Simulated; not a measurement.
# An extra electron or hole in glassy CaAl2Si2O8 (156 atoms)

Aim: add and remove one electron in glassy CaAl2Si2O8 (156 atoms), with atoms held and relaxed, and read trapping energy and localisation.

Main program and level: unnamed code; Kohn-Sham DFT, PBE, PAW (set soft_2), plane waves.

### 1. The starting structure

The cell holds 156 atoms: 24 Al, 12 Ca, 96 O and 24 Si. Cell: a = 12.697 Å, b = 12.697 Å, c = 12.697 Å, α = 90.0°, β = 90.0°, γ = 90.0°. 156 atoms (24 Al, 12 Ca, 96 O, 24 Si) placed at random at 2.71 g/cm³, melted at 4500 K for 20 ps at fixed volume with the Morse and Coulomb pair potential with partial charges (Pedone, Malavasi, Menziani, Cormack and Segre, J. Phys. Chem. B 110, 11780 (2006)). Quenched from 4500 K to 300 K at 20 K/ps and fixed volume, held 5 ps. The starting density is a measured one.

What the set-up can't give: The quench rate of 20 K/ps is orders of magnitude faster than experiment, which tends to freeze in extra defects. The starting topology of bonds comes from the classical model, and needn't be the one that DFT or experiment would give. Only the Γ point is sampled, in a cell whose shortest periodic width is 13 Å.

### 2. Single point at the start

The forces at the start show how far the geometry lies from a minimum of this functional.

Contents of input.yaml:

```yaml
crystal:
  lattice:
    - [12.6974, 0.0, 0.0]
    - [0.0, 12.6974, 0.0]
    - [0.0, 0.0, 12.6974]
  atoms:
    - { symbol: Al, position: [0.56658, 0.30029, 0.33782] }
    - { symbol: Al, position: [0.53277, 0.42314, 0.60613] }
    - { symbol: Al, position: [0.29479, 0.44491, 0.50195] }
    - { symbol: Al, position: [0.64393, 0.75861, 0.45391] }
    - { symbol: Al, position: [0.40032, 0.09481, 0.91213] }
    - { symbol: Al, position: [0.52069, 0.45532, 0.18928] }
    - { symbol: Al, position: [0.94647, 0.02836, 0.01197] }
    - { symbol: Al, position: [0.36113, 0.63412, 0.23166] }
    - { symbol: Al, position: [0.86659, 0.52799, 0.28721] }
    - { symbol: Al, position: [0.51829, 0.54137, 0.42022] }
    - { symbol: Al, position: [0.29847, 0.29778, 0.05561] }
    - { symbol: Al, position: [0.28475, 0.7871, 0.56] }
    - { symbol: Al, position: [0.72964, 0.13894, 0.97939] }
    - { symbol: Al, position: [0.02284, 0.9352, 0.37118] }
    - { symbol: Al, position: [0.76051, 0.89301, 0.01958] }
    - { symbol: Al, position: [0.806, 0.02039, 0.80943] }
    - { symbol: Al, position: [0.26535, 0.42095, 0.77013] }
    - { symbol: Al, position: [0.32884, 0.76506, 0.98311] }
    - { symbol: Al, position: [0.09729, 0.56529, 0.21111] }
    - { symbol: Al, position: [0.80941, 0.84304, 0.26873] }
    - { symbol: Al, position: [0.61629, 0.92101, 0.6709] }
    - { symbol: Al, position: [0.41672, 0.82093, 0.39974] }
    - { symbol: Al, position: [0.5501, 0.80766, 0.87866] }
    - { symbol: Al, position: [0.56637, 0.01407, 0.07736] }
    - { symbol: Ca, position: [0.92488, 0.69572, 0.4396] }
    - { symbol: Ca, position: [0.81994, 0.78392, 0.79286] }
    - { symbol: Ca, position: [0.10298, 0.1555, 0.1587] }
    - { symbol: Ca, position: [0.56986, 0.99663, 0.30865] }
    - { symbol: Ca, position: [0.9412, 0.69953, 0.07852] }
    - { symbol: Ca, position: [0.51721, 0.70167, 0.63833] }
    - { symbol: Ca, position: [0.40441, 0.96756, 0.68078] }
    - { symbol: Ca, position: [0.9605, 0.21374, 0.45514] }
    [... 118 atom lines left out ...]
    - { symbol: Si, position: [0.78144, 0.44347, 0.51202] }
    - { symbol: Si, position: [0.26747, 0.0176, 0.41341] }
    - { symbol: Si, position: [0.10195, 0.26846, 0.90021] }
    - { symbol: Si, position: [0.26148, 0.666, 0.77392] }
    - { symbol: Si, position: [0.5464, 0.54537, 0.84228] }
    - { symbol: Si, position: [0.69668, 0.22843, 0.78303] }
kpoints:
  mp_grid: { grid: [1, 1, 1] }
hamiltonian:
  xc: pbe
scf:
  occupations: { method: fixed }
output:
  forces: true
```

Command:

```sh
$ dft run input.yaml --threads 4 --pin off --max-ram 15872MiB --backend cpu --events-out ev --progress --plain --runs-dir out
```

Numbers of over 12 decimals in the logs are rounded to 6 here.

Log:

```text
[...]
Pseudopotentials: kind: paw
Pseudopotential: Al, paw, valence charge 3, recommended cutoff 420 eV (normal), Al.paw
Pseudopotential: Ca, paw, valence charge 10, recommended cutoff 420 eV (normal), Ca.paw
Pseudopotential: O, paw, valence charge 6, recommended cutoff 420 eV (normal), O.paw
Pseudopotential: Si, paw, valence charge 4, recommended cutoff 420 eV (normal), Si.paw
[... 5 lines on functional and potentials left out ...]
Crystal: 156 atoms, lattice volume = 2047.125 Å³
Basis set: ecut = 420 eV, 40099 PW (Γ), exchange–correlation on 180×180×180 points (8 copies of the dense FFT grid, shifted against one another)
Bands: 588, of which v1, the nominal top of the filled ones, is band 432 counted from 1 (431 counted from 0)
Symmetry: 1 space group operations
Space group: P1 (ITA 1), of the structure as read, at distance tolerance 1.3e-4 Å
k-points: 1
[... 9 lines on functional and potentials left out ...]
Initial density: superposition of atomic densities (neutral atoms: chi_scale 0, normalization atom), corrected by the library's trained network
Initial wavefunctions: pseudopotential atomic-orbital guess
[...]
SCF iter   1: F=—  HF=-104628.033864 eV  |F-HF|=—  |Δ(HF+E_count)|=         —  Δρ=2.14e-3  dr2=1.18e-1  ethr=1.77e-3  ⟨swp⟩=7.0  Hψ=2264  notcnv=0  defer=154
preconditioner: auto → Resta (q_TF=auto, 2.363 Å⁻¹)  ε∞=3.2  [insulator: Δε(μ)=3.482 eV  Ē_g=16.205 eV  n_scr=460 (ndim 8)  ℏωp=23.8 eV  f_vac=0.100  ε∞_Penn≈3.2]
SCF iter   2: F=—  HF=-104628.036336 eV  |F-HF|=—  |Δ(HF+E_count)|=   2.47e-3  Δρ=1.11e-3  dr2=2.61e-2  ethr=1.36e-5  ⟨swp⟩=4.0  Hψ=1014  notcnv=0  defer=154
SCF iter   3: F=—  HF=-104628.041322 eV  |F-HF|=—  |Δ(HF+E_count)|=   4.99e-3  Δρ=4.89e-4  dr2=7.19e-3  ethr=3.02e-6  ⟨swp⟩=3.0  Hψ=752  notcnv=0  defer=134
automatic band count: iteration 3 solves 568 bands in place of 588: the levels show a gap, and the empty bands left out lie too high to hold charge; the band table lists the bands solved (type scf.n_extra_bands for more)
SCF iter   4: F=—  HF=-104628.041801 eV  |F-HF|=—  |Δ(HF+E_count)|=   4.79e-4  Δρ=1.60e-4  dr2=5.65e-4  ethr=8.32e-7  ⟨swp⟩=2.0  Hψ=752  notcnv=0  defer=134
SCF iter   5: F=—  HF=-104628.041934 eV  |F-HF|=—  |Δ(HF+E_count)|=   1.34e-4  Δρ=1.06e-4  dr2=2.03e-4  ethr=6.53e-8  ⟨swp⟩=3.0  Hψ=740  notcnv=0  defer=134
SCF iter   6: F=—  HF=-104628.041919 eV  |F-HF|=—  |Δ(HF+E_count)|=   1.55e-5  Δρ=2.48e-5  dr2=1.25e-5  ethr=2.36e-8  ⟨swp⟩=3.0  Hψ=736  notcnv=0  defer=134
SCF iter   7: F=—  HF=-104628.041747 eV  |F-HF|=—  |Δ(HF+E_count)|=   1.71e-4  Δρ=1.47e-5  dr2=3.61e-6  ethr=1.45e-9  ⟨swp⟩=2.0  Hψ=1000  notcnv=0  defer=134
SCF iter   8: F=—  HF=-104628.041749 eV  |F-HF|=—  |Δ(HF+E_count)|=   1.21e-6  Δρ=4.57e-6  dr2=3.99e-7  ethr=4.18e-10  ⟨swp⟩=2.0  Hψ=848  notcnv=0  defer=134
SCF iter   9: F=-104628.041749 eV  HF=-104628.041749 eV  |F-HF|=1.11e-8  |Δ(HF+E_count)|=   3.74e-7  Δρ=1.97e-6  dr2=6.91e-8  ethr=1.16e-11  ⟨swp⟩=4.0  Hψ=1698  notcnv=0
SCF 1 converged in 9 iterations: F = -104628.041749 eV  dr2 = 6.91e-8
[...]
SCF converged after 9 iterations
Free energy (F): -104628.041749 eV
Harris-Foulkes:  -104628.041749 eV  (|F-HF|=1.11e-8)
Internal energy: -104628.041749 eV  (E = F + TS)
E sigma→0 (E₀):  -104628.041749 eV
Fermi energy:    4.389237 eV
--- Per-component energies (eV) ---
[...]
Σ components = -104628.041749   (vs F -104628.041749, Δ=0.00e0)
--- Forces (eV/Å), atoms counted from 1 ---
  atom   1  Al     0.39199396     0.13703095     0.25372107
  atom   2  Al    -0.45505089     0.18666356     1.36818201
  atom   3  Al     0.88979614     0.11443521    -0.41789640
  atom   4  Al    -0.56142863     0.39682018    -0.24845983
[...]
atom 156  Si     0.88822799     0.98429723    -1.55721939
  max |Σ_I F_I| component: 1.95e-4 eV/Å
```

The job ended after 18 s (4 threads of Intel Xeon Platinum 8488C (Sapphire Rapids), shared host; peak memory 3 GiB; 66 s of CPU time).

The r.m.s. force at the start is 1.3 eV/Å.

### 3. Relaxation

The atoms are relaxed in the fixed cell, aiming at the force tolerance of the input.

Contents of input.yaml:

```yaml
crystal:
  lattice:
    - [12.6974, 0.0, 0.0]
    - [0.0, 12.6974, 0.0]
    - [0.0, 0.0, 12.6974]
  atoms:
    [... the 156 atom lines of step 2 ...]
kpoints:
  mp_grid: { grid: [1, 1, 1] }
hamiltonian:
  xc: pbe
scf:
  occupations: { method: fixed }
output:
  forces: true
relax:
  f_tol: 0.05
  max_steps: 120
```

Log:

```text
[...]
Crystal: 156 atoms, lattice volume = 2047.125 Å³
Basis set: ecut = 420 eV, 40099 PW (Γ), exchange–correlation on 180×180×180 points (8 copies of the dense FFT grid, shifted against one another)
Bands: 588, of which v1, the nominal top of the filled ones, is band 432 counted from 1 (431 counted from 0)
Symmetry: 1 space group operations
[...]
k-points: 1
[...]
SCF iter   1: F=—  HF=-104628.033865 eV  |F-HF|=—  |Δ(HF+E_count)|=         —  Δρ=2.14e-3  dr2=1.18e-1  ethr=1.77e-3  ⟨swp⟩=7.0  Hψ=2264  notcnv=0  defer=154
[...]
SCF iter   6: F=-104628.041745 eV  HF=-104628.041740 eV  |F-HF|=4.93e-6  |Δ(HF+E_count)|=   5.93e-6  Δρ=2.49e-5  dr2=1.25e-5  ethr=7.23e-9  ⟨swp⟩=3.0  Hψ=1731  notcnv=0
SCF 1 converged in 6 iterations: F = -104628.041745 eV  dr2 = 1.25e-5
[...]
relax step   1: F+E_penalty+E_count = -104628.04174469 eV  Δ(F+E_penalty+E_count) = +0.000e0 eV  max|allowed force component| = 4.492e0 eV/Å  Δτ_max = 0.0000 Å  (6 SCF iters, dr2 threshold 6.25e-5 eV, accepted)
[... from here on, the SCF cycles and remarks between the steps are left out ...]
relax step   2: F+E_penalty+E_count = -104634.90264713 eV  Δ(F+E_penalty+E_count) = -6.861e0 eV  max|allowed force component| = 2.556e0 eV/Å  Δτ_max = 0.1949 Å  (7 SCF iters, dr2 threshold 1.00e-4 eV, accepted)
relax step   3: F+E_penalty+E_count = -104638.82220410 eV  Δ(F+E_penalty+E_count) = -3.920e0 eV  max|allowed force component| = 1.075e0 eV/Å  Δτ_max = 0.1762 Å  (7 SCF iters, dr2 threshold 1.00e-4 eV, accepted)
relax step   4: F+E_penalty+E_count = -104639.71402731 eV  Δ(F+E_penalty+E_count) = -8.918e-1 eV  max|allowed force component| = 6.126e-1 eV/Å  Δτ_max = 0.2000 Å  (7 SCF iters, dr2 threshold 1.00e-4 eV, accepted)
relax step   5: F+E_penalty+E_count = -104640.30278598 eV  Δ(F+E_penalty+E_count) = -5.888e-1 eV  max|allowed force component| = 3.450e-1 eV/Å  Δτ_max = 0.2000 Å  (7 SCF iters, dr2 threshold 6.64e-5 eV, accepted)
relax step   6: F+E_penalty+E_count = -104640.36963443 eV  Δ(F+E_penalty+E_count) = -6.685e-2 eV  max|allowed force component| = 7.934e-1 eV/Å  Δτ_max = 0.2000 Å  (7 SCF iters, dr2 threshold 3.78e-5 eV, accepted)
relax step   7: F+E_penalty+E_count = -104640.57365848 eV  Δ(F+E_penalty+E_count) = -2.040e-1 eV  max|allowed force component| = 4.212e-1 eV/Å  Δτ_max = 0.2000 Å  (7 SCF iters, dr2 threshold 1.00e-4 eV, accepted)
relax step   8: F+E_penalty+E_count = -104640.53439012 eV  Δ(F+E_penalty+E_count) = +3.927e-2 eV  max|allowed force component| = 1.115e0 eV/Å  Δτ_max = 0.1909 Å  (7 SCF iters, dr2 threshold 5.00e-5 eV, rejected (line search))
relax step   9: F+E_penalty+E_count = -104640.72127149 eV  Δ(F+E_penalty+E_count) = -1.476e-1 eV  max|allowed force component| = 1.702e-1 eV/Å  Δτ_max = 0.0929 Å  (10 SCF iters, accepted)
relax step  10: F+E_penalty+E_count = -104640.74824853 eV  Δ(F+E_penalty+E_count) = -2.698e-2 eV  max|allowed force component| = 8.381e-2 eV/Å  Δτ_max = 0.1000 Å  (7 SCF iters, dr2 threshold 4.73e-6 eV, accepted)
relax step  11: F+E_penalty+E_count = -104640.75182004 eV  Δ(F+E_penalty+E_count) = -3.572e-3 eV  max|allowed force component| = 1.497e-1 eV/Å  Δτ_max = 0.0384 Å  (8 SCF iters, accepted)
relax step  12: F+E_penalty+E_count = -104640.72151902 eV  Δ(F+E_penalty+E_count) = +3.030e-2 eV  max|allowed force component| = 2.284e-1 eV/Å  Δτ_max = 0.2000 Å  (8 SCF iters, dr2 threshold 5.44e-6 eV, rejected (line search))
relax step  13: F+E_penalty+E_count = -104640.76049159 eV  Δ(F+E_penalty+E_count) = -8.672e-3 eV  max|allowed force component| = 8.603e-2 eV/Å  Δτ_max = 0.0959 Å  (9 SCF iters, accepted)
relax step  14: F+E_penalty+E_count = -104640.76972858 eV  Δ(F+E_penalty+E_count) = -9.237e-3 eV  max|allowed force component| = 1.114e-1 eV/Å  Δτ_max = 0.1000 Å  (9 SCF iters, accepted)
relax step  15: F+E_penalty+E_count = -104640.80372132 eV  Δ(F+E_penalty+E_count) = -3.399e-2 eV  max|allowed force component| = 2.467e-1 eV/Å  Δτ_max = 0.1442 Å  (7 SCF iters, dr2 threshold 4.10e-6 eV, accepted)
relax step  16: F+E_penalty+E_count = -104640.86867606 eV  Δ(F+E_penalty+E_count) = -6.495e-2 eV  max|allowed force component| = 2.895e-1 eV/Å  Δτ_max = 0.1927 Å  (6 SCF iters, dr2 threshold 6.08e-5 eV, accepted)
relax step  17: F+E_penalty+E_count = -104640.83246478 eV  Δ(F+E_penalty+E_count) = +3.621e-2 eV  max|allowed force component| = 5.200e-1 eV/Å  Δτ_max = 0.2000 Å  (7 SCF iters, dr2 threshold 8.38e-5 eV, rejected (line search))
relax step  18: F+E_penalty+E_count = -104640.94035281 eV  Δ(F+E_penalty+E_count) = -7.168e-2 eV  max|allowed force component| = 1.768e-1 eV/Å  Δτ_max = 0.0976 Å  (9 SCF iters, accepted)
relax step  19: F+E_penalty+E_count = -104640.95566750 eV  Δ(F+E_penalty+E_count) = -1.531e-2 eV  max|allowed force component| = 1.604e-1 eV/Å  Δτ_max = 0.1000 Å  (7 SCF iters, dr2 threshold 1.17e-5 eV, accepted)
relax step  20: F+E_penalty+E_count = -104640.95725358 eV  Δ(F+E_penalty+E_count) = -1.586e-3 eV  max|allowed force component| = 1.736e-1 eV/Å  Δτ_max = 0.0550 Å  (6 SCF iters, dr2 threshold 9.60e-6 eV, accepted)
relax step  21: F+E_penalty+E_count = -104640.99238677 eV  Δ(F+E_penalty+E_count) = -3.513e-2 eV  max|allowed force component| = 2.266e-1 eV/Å  Δτ_max = 0.2000 Å  (7 SCF iters, dr2 threshold 2.48e-5 eV, accepted)
relax step  22: F+E_penalty+E_count = -104641.01211640 eV  Δ(F+E_penalty+E_count) = -1.973e-2 eV  max|allowed force component| = 3.292e-1 eV/Å  Δτ_max = 0.0640 Å  (5 SCF iters, dr2 threshold 5.14e-5 eV, accepted)
relax step  23: F+E_penalty+E_count = -104641.15972687 eV  Δ(F+E_penalty+E_count) = -1.476e-1 eV  max|allowed force component| = 3.108e-1 eV/Å  Δτ_max = 0.2000 Å  (6 SCF iters, dr2 threshold 1.00e-4 eV, accepted)
relax step  24: F+E_penalty+E_count = -104641.07260907 eV  Δ(F+E_penalty+E_count) = +8.712e-2 eV  max|allowed force component| = 1.370e0 eV/Å  Δτ_max = 0.1944 Å  (6 SCF iters, dr2 threshold 8.61e-5 eV, rejected (line search))
relax step  25: F+E_penalty+E_count = -104641.20204905 eV  Δ(F+E_penalty+E_count) = -4.232e-2 eV  max|allowed force component| = 9.453e-2 eV/Å  Δτ_max = 0.0972 Å  (9 SCF iters, accepted)
relax step  26: F+E_penalty+E_count = -104641.19507089 eV  Δ(F+E_penalty+E_count) = +6.978e-3 eV  max|allowed force component| = 1.057e-1 eV/Å  Δτ_max = 0.1000 Å  (9 SCF iters, rejected (line search))
relax step  27: F+E_penalty+E_count = -104641.21251735 eV  Δ(F+E_penalty+E_count) = -1.047e-2 eV  max|allowed force component| = 7.046e-2 eV/Å  Δτ_max = 0.0474 Å  (9 SCF iters, accepted)
relax step  28: F+E_penalty+E_count = -104641.20971397 eV  Δ(F+E_penalty+E_count) = +2.803e-3 eV  max|allowed force component| = 1.124e-1 eV/Å  Δτ_max = 0.0500 Å  (9 SCF iters, rejected (line search))
relax step  29: F+E_penalty+E_count = -104641.21289746 eV  Δ(F+E_penalty+E_count) = -3.801e-4 eV  max|allowed force component| = 7.515e-2 eV/Å  Δτ_max = 0.0209 Å  (9 SCF iters, accepted)
relax step  30: F+E_penalty+E_count = -104641.21462759 eV  Δ(F+E_penalty+E_count) = -1.730e-3 eV  max|allowed force component| = 3.104e-2 eV/Å  Δτ_max = 0.0250 Å  (6 SCF iters, dr2 threshold 3.14e-6 eV, accepted)
relax step  31: F+E_penalty+E_count = -104641.21462887 eV  Δ(F+E_penalty+E_count) = -1.281e-6 eV  max|allowed force component| = 3.102e-2 eV/Å  Δτ_max = 0.0000 Å  (4 SCF iters, accepted)
SCF converged after 4 iterations
Free energy (F): -104641.214629 eV
[...]
Internal energy: -104641.214629 eV  (E = F + TS)
E sigma→0 (E₀):  -104641.214629 eV
Fermi energy:    4.157207 eV
[...]
Σ components = -104641.214629   (vs F -104641.214629, Δ=0.00e0)
--- Forces (eV/Å), atoms counted from 1 ---
  atom   1  Al    -0.00291966    -0.00283097     0.00323361
  atom   2  Al    -0.00114518    -0.00549573    -0.00437176
  atom   3  Al     0.00213566     0.00571556    -0.00882542
  atom   4  Al     0.00332845     0.00609193    -0.00613557
[...]
atom 156  Si     0.00047309    -0.01041699    -0.00232182
  max |Σ_I F_I| component: 2.32e-4 eV/Å
--- Relaxed structure (31 steps of the walk, 25 accepted, 0 SCFs on fresh bases) ---
  F+E_penalty+E_count = -104641.21462887 eV   max|allowed force component| = 3.102e-2 eV/Å
  atoms:
    - { symbol: Al, position: [0.579731, 0.285500, 0.341416] }
    - { symbol: Al, position: [0.525593, 0.428572, 0.612636] }
    - { symbol: Al, position: [0.299712, 0.436002, 0.499972] }
    - { symbol: Al, position: [0.643216, 0.765562, 0.446256] }
[...]
- { symbol: Si, position: [0.699181, 0.234521, 0.785969] }
```

The job ended after 7.3 min (4 threads; peak memory 3 GiB; 28 min of CPU time).

The relaxation converged after 31 steps, 13.2 eV below its start, with a largest force component of 0.031 eV/Å.

(Continued in part 2 of 4.)

[Logs are printed without paths, hosts, clocks, repeated set-up lines and the standing remarks that a program may print on its own settings, such as how far it seeks lower states.]

[Hosts, paths, dates, database ids (printed as entryN), source tags and the programs' standing remarks are cut or masked in the printed files.]
